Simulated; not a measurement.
# RbMnF3: parallel and opposed starts

Wanted: the moments of RbMnF3 and the energy of each order that was tried.

Calculated with an electronic-structure code; PBE with U = 4 eV on Mn d; plane-wave spin-polarised DFT, collinear, PAW, self-consistent single point; PAW set soft_1.

This is a report of a sequence of runs, with most program output left out.

### 1. The structure

The structure is cubic, space group Pm-3m (No. 221). The conventional cell has a = 4.232 Å, b = 4.232 Å, c = 4.232 Å, α = 90.00°, β = 90.00°, γ = 90.00°. Rb has 12 F at 2.99 Å nearest. Mn has 6 F at 2.12 Å nearest. Nearest to F lie 2 Mn at 2.12 Å and 4 Rb at 2.99 Å. Farther neighbours and most contacts between anions are not listed.

### 2. Run 1 (ferro +)

The density is converged from the given moments; the state reached depends on that start.

All moments start parallel, the simplest order.

input.yaml reads:

```yaml
crystal:
  lattice:
    - [4.23247214, 0.0, 0.0]
    - [0.0, 4.23247214, 0.0]
    - [0.0, 0.0, 4.23247214]
  atoms:
    - { symbol: Rb, position: [0.0, 0.0, 0.0] }
    - { symbol: Mn, position: [0.5, 0.5, 0.5], spin: 4.5 }
    - { symbol: F, position: [0.5, 0.0, 0.5] }
    - { symbol: F, position: [0.5, 0.5, 0.0] }
    - { symbol: F, position: [0.0, 0.5, 0.5] }
magnetization:
  spin_polarized: true
kpoints:
  mp_grid: { grid: [6, 6, 6] }
hamiltonian:
  xc: pbe
  hubbard:
    sites: [{ species: Mn, l: d, u_eff: 4.0 }]
    projectors: ortho-atomic
  pseudopotentials: { kind: paw, paw: { folder: soft_1 } }
scf:
  occupations: { method: fermi_dirac, width: 0.05 }
checkpoint:
  write: ground.run
  compress: false
  write_wavefunctions: false
  write_every: 100000
```

Launch:

```bash
> dft run input.yaml --threads 4 --pin off --max-ram 8192MiB --backend cpu --events-out ev --progress --plain --runs-dir out
```

Wall time 3.2 s (4 threads of Arm Neoverse V1, shared host); peak memory 0.39 GiB.

Site moment by atom:

```csv
atom,site moment (μB)
Rb1,0.00
Mn2,4.24
F3,0.05
F4,0.05
F5,0.05
```

The run ends ferromagnetic, with moments up to 4.24 μB.

### 3. Order 2, typed as antiferro q=(0,0,1/2) +−

Wavevectors q are in fractions of the reciprocal vectors of the first cell as typed.

Now an order with opposed moments, at the same cutoff and smearing.

The shells start from the occupation matrices of the lowest run so far, in the hope that the orders share one orbital state.

This order needs a doubled cell of 10 atoms.

input.yaml reads:

```yaml
crystal:
  lattice:
    - [4.23247214, 0.0, 0.0]
    - [0.0, 4.23247214, 0.0]
    - [0.0, 0.0, 8.46494428]
  atoms:
    - { symbol: Rb, position: [0.0, 0.0, 0.0] }
    - { symbol: Rb, position: [0.0, 0.0, 0.5] }
    - { symbol: Mn, position: [0.5, 0.5, 0.25], spin: 4.5 }
    - { symbol: Mn, position: [0.5, 0.5, 0.75], spin: -4.5 }
    - { symbol: F, position: [0.5, 0.0, 0.25] }
    - { symbol: F, position: [0.5, 0.0, 0.75] }
    - { symbol: F, position: [0.5, 0.5, 0.0] }
    - { symbol: F, position: [0.5, 0.5, 0.5] }
    - { symbol: F, position: [0.0, 0.5, 0.25] }
    - { symbol: F, position: [0.0, 0.5, 0.75] }
magnetization:
  spin_polarized: true
kpoints:
  mp_grid: { grid: [6, 6, 3] }
hamiltonian:
  xc: pbe
  hubbard:
    occupation_matrices:
      a1_more:
        matrix:
          - [0.995, 0.0, 0.0, 0.0, 0.0]
          - [0.0, 0.998, 0.0, 0.0, 0.0]
          - [0.0, 0.0, 0.998, 0.0, 0.0]
          - [0.0, 0.0, 0.0, 0.995, 0.0]
          - [0.0, 0.0, 0.0, 0.0, 0.998]
      a1_less:
        matrix:
          - [0.0699, 0.0, 0.0, 0.0, 0.0]
          - [0.0, 0.0249, 0.0, 0.0, 0.0]
          - [0.0, 0.0, 0.0249, 0.0, 0.0]
          - [0.0, 0.0, 0.0, 0.0699, 0.0]
          - [0.0, 0.0, 0.0, 0.0, 0.0249]
    sites:
      - { site: 2, l: d, u_eff: 4.0, starting_ns: [{ spin: up, occupation_matrix: a1_more }, { spin: down, occupation_matrix: a1_less }] }
      - { site: 3, l: d, u_eff: 4.0, starting_ns: [{ spin: up, occupation_matrix: a1_less }, { spin: down, occupation_matrix: a1_more }] }
    projectors: ortho-atomic
  pseudopotentials: { kind: paw, paw: { folder: soft_1 } }
scf:
  occupations: { method: fermi_dirac, width: 0.05 }
  lower_state_search: "off"
checkpoint:
  write: ground.run
  compress: false
  write_wavefunctions: false
  write_every: 100000
```

It took 7 s on 4 threads; peak memory 0.71 GiB; 26 s of CPU time.

Site moment by atom:

```
atom  site moment (μB)
 Rb1              0.00
 Rb2              0.00
 Mn3              4.24
 Mn4             -4.24
  F5              0.05
  F6             -0.05
  F7              0.00
  F8              0.00
  F9              0.05
 F10             -0.05
```

The run ends antiferromagnetic, with moments up to 4.24 μB, 1.94 meV an atom below the first run in free energy.

### 4. Start 3: antiferro q=(0,1/2,1/2) +−

A self-consistent run from these starting moments shows which magnetic state they lead to.

To compare like with like, the orbital state of the lowest run so far is carried over.

This order needs a doubled cell of 10 atoms.

This run holds the same structure in another cell (b 4.232 → 8.465 Å, c 8.465 → 5.986 Å, α 90.0 → 45.0°).

input.yaml reads:

```yaml
crystal:
  lattice:
    - [4.23247214, 0.0, 0.0]
    - [0.0, 8.46494428, 0.0]
    - [0.0, 4.23247214, 4.23247214]
  atoms:
    - { symbol: Rb, position: [0.0, 0.0, 0.0] }
    - { symbol: Rb, position: [0.0, 0.5, 0.0] }
    - { symbol: Mn, position: [0.5, 0.0, 0.5], spin: 4.5 }
    - { symbol: Mn, position: [0.5, 0.5, 0.5], spin: -4.5 }
    - { symbol: F, position: [0.5, 0.75, 0.5] }
    - { symbol: F, position: [0.5, 0.25, 0.5] }
    - { symbol: F, position: [0.5, 0.25, 0.0] }
    - { symbol: F, position: [0.5, 0.75, 0.0] }
    - { symbol: F, position: [0.0, 0.0, 0.5] }
    - { symbol: F, position: [0.0, 0.5, 0.5] }
magnetization:
  spin_polarized: true
kpoints:
  mp_grid: { grid: [6, 3, 6] }
hamiltonian:
  xc: pbe
  hubbard:
    occupation_matrices:
      a1_more:
        matrix:
          - [0.9944, 0.0, 0.0, 0.0, 0.0]
          - [0.0, 0.998, 0.0, 0.0, 0.0]
          - [0.0, 0.0, 0.998, 0.0, 0.0]
          - [0.0, 0.0, 0.0, 0.995, 0.0]
          - [0.0, 0.0, 0.0, 0.0, 0.998]
      a1_less:
        matrix:
          - [0.0741, 0.0, 0.0, 0.0, 0.0]
          - [0.0, 0.0253, 0.0, 0.0, 0.0]
          - [0.0, 0.0, 0.0253, 0.0, 0.0]
          - [0.0, 0.0, 0.0, 0.0698, 0.0]
          - [0.0, 0.0, 0.0, 0.0, 0.0249]
    sites:
      - { site: 2, l: d, u_eff: 4.0, starting_ns: [{ spin: up, occupation_matrix: a1_more }, { spin: down, occupation_matrix: a1_less }] }
      - { site: 3, l: d, u_eff: 4.0, starting_ns: [{ spin: up, occupation_matrix: a1_less }, { spin: down, occupation_matrix: a1_more }] }
    projectors: ortho-atomic
  pseudopotentials: { kind: paw, paw: { folder: soft_1 } }
scf:
  occupations: { method: fermi_dirac, width: 0.05 }
  lower_state_search: "off"
checkpoint:
  write: ground.run
  compress: false
  write_wavefunctions: false
  write_every: 100000
```

It took 9.4 s on 4 threads; peak memory 0.84 GiB.

Site moment by atom:

```csv
atom,site moment (μB)
Rb1,0.00
Rb2,0.00
Mn3,4.23
Mn4,-4.23
F5,0.00
F6,0.00
F7,0.00
F8,0.00
F9,0.05
F10,-0.05
```

The run ends antiferromagnetic, with moments up to 4.23 μB, 3.83 meV an atom below the first run in free energy.

### 5. Run 4 (antiferro q=(1/2,1/2,1/2) +−)

To compare like with like, the orbital state of the lowest run so far is carried over.

This order needs a doubled cell of 10 atoms.

This run holds the same structure in another cell (a 4.232 → 8.465 Å, b 8.465 → 5.986 Å, α 45.0 → 60.0°, β 90.0 → 45.0°, γ 90.0 → 45.0°).

input.yaml reads:

```yaml
crystal:
  lattice:
    - [8.46494428, 0.0, 0.0]
    - [4.23247214, 4.23247214, 0.0]
    - [4.23247214, 0.0, 4.23247214]
  atoms:
    - { symbol: Rb, position: [0.0, 0.0, 0.0] }
    - { symbol: Rb, position: [0.5, 0.0, 0.0] }
    - { symbol: Mn, position: [0.75, 0.5, 0.5], spin: 4.5 }
    - { symbol: Mn, position: [0.25, 0.5, 0.5], spin: -4.5 }
    - { symbol: F, position: [0.0, 0.0, 0.5] }
    - { symbol: F, position: [0.5, 0.0, 0.5] }
    - { symbol: F, position: [0.0, 0.5, 0.0] }
    - { symbol: F, position: [0.5, 0.5, 0.0] }
    - { symbol: F, position: [0.5, 0.5, 0.5] }
    - { symbol: F, position: [0.0, 0.5, 0.5] }
magnetization:
  spin_polarized: true
kpoints:
  mp_grid: { grid: [3, 6, 6] }
hamiltonian:
  xc: pbe
  hubbard:
    occupation_matrices:
      a1_more:
        matrix:
          - [0.9943, 0.0, 0.0, -0.0002, 0.0]
          - [0.0, 0.998, 0.0, 0.0, 0.0]
          - [0.0, 0.0, 0.998, 0.0, 0.0]
          - [-0.0002, 0.0, 0.0, 0.9945, 0.0]
          - [0.0, 0.0, 0.0, 0.0, 0.998]
      a1_less:
        matrix:
          - [0.0749, 0.0, 0.0, 0.0018, 0.0]
          - [0.0, 0.0253, 0.0, 0.0, 0.0]
          - [0.0, 0.0, 0.0257, 0.0, 0.0]
          - [0.0018, 0.0, 0.0, 0.0728, 0.0]
          - [0.0, 0.0, 0.0, 0.0, 0.0253]
    sites:
      - { site: 2, l: d, u_eff: 4.0, starting_ns: [{ spin: up, occupation_matrix: a1_more }, { spin: down, occupation_matrix: a1_less }] }
      - { site: 3, l: d, u_eff: 4.0, starting_ns: [{ spin: up, occupation_matrix: a1_less }, { spin: down, occupation_matrix: a1_more }] }
    projectors: ortho-atomic
  pseudopotentials: { kind: paw, paw: { folder: soft_1 } }
scf:
  occupations: { method: fermi_dirac, width: 0.05 }
  lower_state_search: "off"
checkpoint:
  write: ground.run
  compress: false
  write_wavefunctions: false
  write_every: 100000
```

Wall time 9.3 s (4 threads); peak memory 0.86 GiB; 33 s of CPU time.

The run ends antiferromagnetic, with moments up to 4.22 μB, 5.49 meV an atom below the first run in free energy.

### 6. Order 5, typed as antiferro q=(0,1/2,1/2) +−

The same order again, its shells started from the orbital state of the lowest run.

input.yaml reads:

```yaml
crystal:
  lattice:
    - [4.23247214, 0.0, 0.0]
    - [0.0, 8.46494428, 0.0]
    - [0.0, 4.23247214, 4.23247214]
  atoms:
    - { symbol: Rb, position: [0.0, 0.0, 0.0] }
    - { symbol: Rb, position: [0.0, 0.5, 0.0] }
    - { symbol: Mn, position: [0.5, 0.0, 0.5], spin: 4.5 }
    - { symbol: Mn, position: [0.5, 0.5, 0.5], spin: -4.5 }
    - { symbol: F, position: [0.5, 0.75, 0.5] }
    - { symbol: F, position: [0.5, 0.25, 0.5] }
    - { symbol: F, position: [0.5, 0.25, 0.0] }
    - { symbol: F, position: [0.5, 0.75, 0.0] }
    - { symbol: F, position: [0.0, 0.0, 0.5] }
    - { symbol: F, position: [0.0, 0.5, 0.5] }
magnetization:
  spin_polarized: true
kpoints:
  mp_grid: { grid: [6, 3, 6] }
hamiltonian:
  xc: pbe
  hubbard:
    occupation_matrices:
      a1_more:
        matrix:
          - [0.9942, 0.0, 0.0, 0.0, 0.0]
          - [0.0, 0.998, 0.0, 0.0, 0.0]
          - [0.0, 0.0, 0.998, 0.0, 0.0]
          - [0.0, 0.0, 0.0, 0.9942, 0.0]
          - [0.0, 0.0, 0.0, 0.0, 0.998]
      a1_less:
        matrix:
          - [0.0757, 0.0, 0.0, 0.0, 0.0]
          - [0.0, 0.0256, 0.0, 0.0, 0.0]
          - [0.0, 0.0, 0.0256, 0.0, 0.0]
          - [0.0, 0.0, 0.0, 0.0757, 0.0]
          - [0.0, 0.0, 0.0, 0.0, 0.0256]
    sites:
      - { site: 2, l: d, u_eff: 4.0, starting_ns: [{ spin: up, occupation_matrix: a1_more }, { spin: down, occupation_matrix: a1_less }] }
      - { site: 3, l: d, u_eff: 4.0, starting_ns: [{ spin: up, occupation_matrix: a1_less }, { spin: down, occupation_matrix: a1_more }] }
    projectors: ortho-atomic
  pseudopotentials: { kind: paw, paw: { folder: soft_1 } }
scf:
  occupations: { method: fermi_dirac, width: 0.05 }
  lower_state_search: "off"
checkpoint:
  write: ground.run
  compress: false
  write_wavefunctions: false
  write_every: 100000
```

Wall time 7.8 s (4 threads); peak memory 0.79 GiB; 29 s of CPU time.

The run ends antiferromagnetic, with moments up to 4.23 μB, 3.83 meV an atom below the first run in free energy.

It ends on the same state as the earlier run of this order.

### 7. Order 6, typed as antiferro q=(0,0,1/2) +−

The same order again, its shells started from the orbital state of the lowest run.

input.yaml, the sections that differ from step 6:

```yaml
crystal:
  lattice:
    - [4.23247214, 0.0, 0.0]
    - [0.0, 4.23247214, 0.0]
    - [0.0, 0.0, 8.46494428]
  atoms:
    - { symbol: Rb, position: [0.0, 0.0, 0.0] }
    - { symbol: Rb, position: [0.0, 0.0, 0.5] }
    - { symbol: Mn, position: [0.5, 0.5, 0.25], spin: 4.5 }
    - { symbol: Mn, position: [0.5, 0.5, 0.75], spin: -4.5 }
    - { symbol: F, position: [0.5, 0.0, 0.25] }
    - { symbol: F, position: [0.5, 0.0, 0.75] }
    - { symbol: F, position: [0.5, 0.5, 0.0] }
    - { symbol: F, position: [0.5, 0.5, 0.5] }
    - { symbol: F, position: [0.0, 0.5, 0.25] }
    - { symbol: F, position: [0.0, 0.5, 0.75] }
kpoints:
  mp_grid: { grid: [6, 6, 3] }
# magnetization, hamiltonian, scf, checkpoint: as in step 6
```

Wall time 6.7 s (4 threads); peak memory 0.71 GiB.

The run ends antiferromagnetic, with moments up to 4.24 μB, 1.94 meV an atom below the first run in free energy.

It ends on the same state as the earlier run of this order.

### 8. Run 7 (ferro +)

An open shell under U can end in several orbital states, so this order is run again from the occupation matrices of the lowest run so far.

input.yaml reads:

```yaml
crystal:
  lattice:
    - [4.23247214, 0.0, 0.0]
    - [0.0, 4.23247214, 0.0]
    - [0.0, 0.0, 4.23247214]
  atoms:
    - { symbol: Rb, position: [0.0, 0.0, 0.0] }
    - { symbol: Mn, position: [0.5, 0.5, 0.5], spin: 4.5 }
    - { symbol: F, position: [0.5, 0.0, 0.5] }
    - { symbol: F, position: [0.5, 0.5, 0.0] }
    - { symbol: F, position: [0.0, 0.5, 0.5] }
magnetization:
  spin_polarized: true
kpoints:
  mp_grid: { grid: [6, 6, 6] }
hamiltonian:
  xc: pbe
  hubbard:
    occupation_matrices:
      a1_more:
        matrix:
          - [0.9942, 0.0, 0.0, 0.0, 0.0]
          - [0.0, 0.998, 0.0, 0.0, 0.0]
          - [0.0, 0.0, 0.998, 0.0, 0.0]
          - [0.0, 0.0, 0.0, 0.9942, 0.0]
          - [0.0, 0.0, 0.0, 0.0, 0.998]
      a1_less:
        matrix:
          - [0.0757, 0.0, 0.0, 0.0, 0.0]
          - [0.0, 0.0256, 0.0, 0.0, 0.0]
          - [0.0, 0.0, 0.0256, 0.0, 0.0]
          - [0.0, 0.0, 0.0, 0.0757, 0.0]
          - [0.0, 0.0, 0.0, 0.0, 0.0256]
    sites:
      - { site: 1, l: d, u_eff: 4.0, starting_ns: [{ spin: up, occupation_matrix: a1_more }, { spin: down, occupation_matrix: a1_less }] }
    projectors: ortho-atomic
  pseudopotentials: { kind: paw, paw: { folder: soft_1 } }
scf:
  occupations: { method: fermi_dirac, width: 0.05 }
  lower_state_search: "off"
checkpoint:
  write: ground.run
  compress: false
  write_wavefunctions: false
  write_every: 100000
```

Run time: 2.5 s. Hardware: 4 threads; peak memory 0.38 GiB; 8.6 s of CPU time.

The run ends ferromagnetic, with moments up to 4.24 μB.

It ends on the same state as the earlier run of this order.

### 9. The states side by side

Lowest of the starts tried; no proof of the ground state. Ranking, by row:

```csv
typed order,final state,order kept,energy over the lowest (meV an atom),energy (meV a magnetic atom),largest moment (μB),net moment (μB a cell),atoms
"antiferro q=(1/2,1/2,1/2) +-",antiferromagnetic,yes,0,0,4.223,0,10
"antiferro q=(0,1/2,1/2) +-",antiferromagnetic,yes,1.664,8.318,4.229,0,10
"antiferro q=(0,0,1/2) +-",antiferromagnetic,yes,3.559,17.79,4.236,0,10
ferro +,ferromagnetic,yes,5.494,27.47,4.243,5,5
```

### 10. Do the couplings give these energies?

Couplings from a run on the lowest state (constrained moments), the nearest shells, then any above a tenth of the largest J:

| pair | distance (Å) | mean J (meV) | range within the shell (meV) |
| --- | --- | --- | --- |
| Mn–Mn | 4.23 | -2.33 | 0.0055 |
| Mn–Mn | 5.99 | -0.0276 | 0 |
| Mn–Mn | 7.33 | -0.00123 | 0 |
| Mn–Mn | 8.46 | 0.00782 | 0 |
| Mn–Mn | 9.46 | 9.0e-5 | 0 |

With E = −Σ J e·e over ordered pairs, summed pair by pair out to 10.37 Å, the orders cost (meV a magnetic atom):

```
                 typed order  self-consistent  from the couplings
antiferro q=(1/2,1/2,1/2) +-              0.0                 0.0
  antiferro q=(0,1/2,1/2) +-              8.3                 8.9
    antiferro q=(0,0,1/2) +-             17.8                18.2
                     ferro +             27.5                28.0
```

### 11. Outcome

- lowest state found: antiferromagnetic (typed antiferro q=(1/2,1/2,1/2) +−)
- largest site moment in that state: 4.22 μB
- net moment a cell in that state: 0 μB
- next state: antiferromagnetic, 8.32 meV a magnetic atom higher

In words: Of the runs that finished, the antiferromagnetic state from the start «antiferro q=(1/2,1/2,1/2) +−» lies lowest, with moments up to 4.22 μB, 8.3 meV a magnetic atom below the next, another antiferromagnetic state. The moments on Mn change by no more than 1 % between the orders, so they keep their size. The couplings rank the orders as the self-consistent runs do; the largest miss is 0.556 meV, on an order at 8.32 meV.

To bear in mind: Only 4 distinct end states were reached, which is no proof of the ground state: further patterns and wavevectors are not in the ranking. The cell is a computed entry of a database, at its computed volume; whether it is the phase that this substance takes at low temperature was not checked, so the results belong to this structure alone. The program's own search for lower states was off in the run that this rests on.

[Logs and program files are shortened in this print: banners, set-up blocks, solver, clock and traceback lines can be left out without a mark of their own.]

[Logs are printed without paths, hosts, clocks, repeated set-up lines and the standing remarks that a program may print on its own settings, such as how far it seeks lower states.]

[Hosts, paths, dates, database ids (printed as entryN), source tags and the programs' standing remarks are cut or masked in the printed files.]

[Where a cell is said to come from a database of computed structures, the database is the Materials Project.]
